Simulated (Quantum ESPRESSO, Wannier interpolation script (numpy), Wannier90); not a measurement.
# Cr: anisotropy of the anomalous Hall effect, part 2 of 2

The moments of Cr are set along different axes. Does the Hall vector follow them, and does its size change?

Quantum ESPRESSO and Wannier90; PBE, plane waves, spinors with spin–orbit coupling; Wannier interpolation.

So far. Step 6 (Berry-phase sums): The model follows the run's bands within 1.5 eV of the Fermi energy to 5.6 meV r.m.s. and 37 meV at worst, inside the 50 and 400 meV that were set as limits. Step 6 (Berry-phase sums): On the meshes from coarse to fine the spin Hall component z:xy at 300 K reads -162, -160 and -160 (hbar/e) S/cm. The last step changes it by under 1 %, so at the Fermi energy the sum has settled for this model.

### 7. The state with spin–orbit coupling, Quantum ESPRESSO

Level of this step: PBE plane-wave DFT on spinors with spin-orbit coupling, PseudoDojo norm-conserving fully relativistic potentials (Quantum ESPRESSO).

The moments are set along another axis, and the chain is run anew.

Starting order: parallel moments, majority spin along (0.58, 0.58, 0.58).

scf.in reads:

```
&control
  calculation = 'scf', prefix = 'w', outdir = './tmp', pseudo_dir = './pseudo'
/
&system
  ibrav = 0, nat = 1, ntyp = 1
  ecutwfc = 80
  occupations = 'smearing', smearing = 'fd', degauss = 0.003675
  nbnd = 29
  noncolin = .true., lspinorb = .true.
  starting_magnetization(1) = 0.268, angle1(1) = 54.7356, angle2(1) = 45.0000
/
&electrons
  conv_thr = 1e-09, mixing_beta = 0.4, mixing_mode = 'plain', electron_maxstep = 100
/
CELL_PARAMETERS angstrom
 -1.44195000 1.44195000 1.44195000
 1.44195000 -1.44195000 1.44195000
 1.44195000 1.44195000 -1.44195000
ATOMIC_SPECIES
 Cr 1.0 Cr.upf
ATOMIC_POSITIONS crystal
 Cr 0.00000000 0.00000000 0.00000000
K_POINTS automatic
 10 10 10 0 0 0
```

Launch:

```console
$ OMP_NUM_THREADS=1 mpirun -n 4 pw.x -nk 4 -in scf.in > scf.out
```

Log:

```text
[excerpt: banner, timings and solver notes left out]
[banner, memory and clock lines left out]
     bravais-lattice index     =            0
     lattice parameter (alat)  =       4.7196  a.u.
     unit-cell volume          =      80.9296 (a.u.)^3
     number of atoms/cell      =            1
     number of atomic types    =            1
     number of electrons       =        14.00
[...]
xc contribution           =     -26.32033733 Ry
     ewald contribution        =    -130.88410961 Ry
     total magnetization       =     0.00     0.00     0.00 Bohr mag/cell
     absolute magnetization    =     0.00 Bohr mag/cell
     convergence has been achieved in  14 iterations
     XML data file, charge density, pseudopotentials, collected wavefunctions
                                        0.00s GPU  (    1301 calls)
                                        0.00s GPU  (    1301 calls)
[key lines of the parts left out:]
!    total energy              =    -177.98216817 Ry
the Fermi energy is    18.8650 ev
```

It took 40 s on 4 MPI ranks of Arm Neoverse V1, shared host.

Numbers from this step:

```yaml
fermi_energy: 18.86 eV
magnetization: 0, 0, 0 μB
absolute_magnetization: 0 μB
```

The moments are lost.

### 8. Wannier90

Wannier90 is run for this member, with no localisation steps.

w.win reads:

```
num_wann = 18
num_bands = 38
exclude_bands = 1-8
dis_win_max = 69.5
dis_froz_max = 21.86
dis_num_iter = 100
dis_conv_tol = 1e-7
dis_mix_ratio = 0.8
num_iter = 0
conv_tol = 1e-6
conv_window = 4
num_print_cycles = 50
guiding_centres = true
spinors = true
spn_formatted = true
write_u_matrices = true
begin projections
f=0.000000,0.000000,0.000000:s;p;d
end projections
begin unit_cell_cart
ang
 -1.44195000 1.44195000 1.44195000
 1.44195000 -1.44195000 1.44195000
 1.44195000 1.44195000 -1.44195000
end unit_cell_cart
begin atoms_frac
Cr 0.00000000 0.00000000 0.00000000
end atoms_frac
mp_grid = 7 7 7
begin kpoints
 0.0000000000 0.0000000000 0.0000000000
 0.0000000000 0.0000000000 0.1428571429
 0.0000000000 0.0000000000 0.2857142857
 ... (the rest of the uniform mesh)
end kpoints
```

Launch:

```console
$ OMP_NUM_THREADS=1 mpirun -n 4 wannier90.x w > wannier90.out
```

Log:

```text
[excerpt: banners, tables of k-points and intermediate centres left out]
                                    SYSTEM
                                    ------
                              Lattice Vectors (Ang)
                    a_1    -1.441950   1.441950   1.441950
                    a_2     1.441950  -1.441950   1.441950
                    a_3     1.441950   1.441950  -1.441950
                   Unit Cell Volume:      11.99252  (Ang^3)
                        Reciprocal-Space Vectors (Ang^-1)
                    b_1    -0.000000   2.178711   2.178711
[...]
 All done: wannier90 exiting
```

This step gave:

| Property | Result |
| --- | --- |
| gauge-invariant spread | 11.16 Å² |
| diagonal spread | 1.06e-5 Å² |
| off-diagonal spread | 8.690 Å² |
| total spread | 19.85 Å² |

### 9. Sums over the zone

The same sums are made on Wannier90's model.

berry.in reads:

```
seed = w
model = wannier90
reduce_mesh = true
fermi_energy = 18.86498
temperature = 300
threads = 4
electrons = 6
meshes = 49 49 49  105 105 105  154 154 154
outer_window = 10.82 69.5
frozen_window = 10.82 21.86
broadening = 0.05
```

Launch:

```console
$ python berry.py berry.in
```

Log:

```text
Wannier interpolation of Berry-phase quantities

 bands 38, functions 18, k-points 343 (7 7 7), neighbours 12
 states in the outer window: 30 to 36; frozen: 10 to 12
 subspace: Omega_I = 11.1648 A^2 [...]; least singular value of the projections 1.70e-01; [...]; share on the trial orbitals 0.9932
 total spread 19.8544 A^2
   n      centre (A)                     spread (A^2)
   1    0.0000    0.0000    0.0000     1.7568
   2    0.0000    0.0000    0.0000     1.7568
   3    0.0000    0.0000    0.0000     1.6971
   4    0.0000    0.0000    0.0000     1.6971
   5    0.0000    0.0000    0.0000     1.6971
   6    0.0000    0.0000    0.0000     1.6971
[...]
sums are averaged over 96 operations of the point group (48 with time reversal)
 Fermi level of the model for 6 electrons at 300 K: 18.8330 eV (-32 meV from the typed one)
 model ready after 6 s

 anomalous Hall conductivity at the Fermi level (S/cm)
   mesh            T = 0: yz          zx          xy    |  T: yz          zx          xy       seconds   points summed
   49   49   49          0.0         0.0         0.0  |         0.0         0.0         0.0      16.5    117649
  105  105  105          0.0         0.0         0.0  |         0.0         0.0         0.0       6.0     41160
  154  154  154          0.0         0.0         0.0  |         0.0         0.0         0.0      15.8    112504
 mesh 49 49 49: spin Hall z:xy x:yz y:zx    -161.5    -161.5    -161.5; orbital    4673.7    4673.7    4673.7; Nernst   0.000   0.000   0.000
 mesh 105 105 105: spin Hall z:xy x:yz y:zx    -160.4    -160.4    -160.4; orbital    4674.6    4674.6    4674.6; Nernst   0.000   0.000   0.000
 mesh 154 154 154: spin Hall z:xy x:yz y:zx    -160.3    -160.3    -160.3; orbital    4674.3    4674.3    4674.3; Nernst   0.000   0.000   0.000
 largest part removed by the averaging on the shifted mesh 49 49 49 (noise of model and mesh): ahc 0, shc 8, ohc 6

 at the Fermi level, T = 300 K: states below 6.000, density of states 0.688 /eV a cell
[...]
plasma energies xx yy zz (eV):    6.646    6.646    6.646
[...]
spin Hall conductivity ((hbar/e) S/cm); rows current, columns field
   x         0.0        0.0        0.0
             0.0        0.0     -160.3
             0.0      160.3        0.0
   y         0.0        0.0      160.3
             0.0        0.0        0.0
          -160.3        0.0        0.0
   z         0.0     -160.3        0.0
           160.3        0.0        0.0
             0.0        0.0        0.0
 orbital (atom-centred) Hall conductivity ((hbar/e) S/cm); rows current, columns field
   x         0.0        0.0        0.0
             0.0        0.0     4674.3
             0.0    -4674.3        0.0
   y         0.0        0.0    -4674.3
             0.0        0.0        0.0
          4674.3        0.0        0.0
   z         0.0     4674.3        0.0
         -4674.3        0.0        0.0
             0.0        0.0        0.0
[...]
done after 45 s
```

Run time: 45 s. Hardware: 4 threads; peak memory 0.49 GiB.

The model could not be held against a path, so its sums are not taken as properties.

Read from the output:

```yaml
least_singular_value_of_the_projections: 0.1703
```

### 10. Summary of results

```json
{
  "comparison": "none obtained"
}
```

What this shows: Fewer than two runs gave values that stand (spin along (0.58, 0.58, 0.58): the model could not be checked on a path), so the series gives no comparison.

[Logs and program files are shortened in this print: banners, set-up blocks, solver, clock and traceback lines can be left out without a mark of their own.]

[Logs are printed without paths, hosts, clocks, repeated set-up lines and the standing remarks that a program may print on its own settings, such as how far it seeks lower states.]

[Hosts, paths, dates, database ids (printed as entryN), source tags and the programs' standing remarks are cut or masked in the printed files.]

[Where a cell is said to come from a database of computed structures, the database is the Materials Project.]

[Lattice constants of own cells that a recipe calls measured were typed without a cited source.]

[This study's Quantum ESPRESSO runs used version 7.5.]
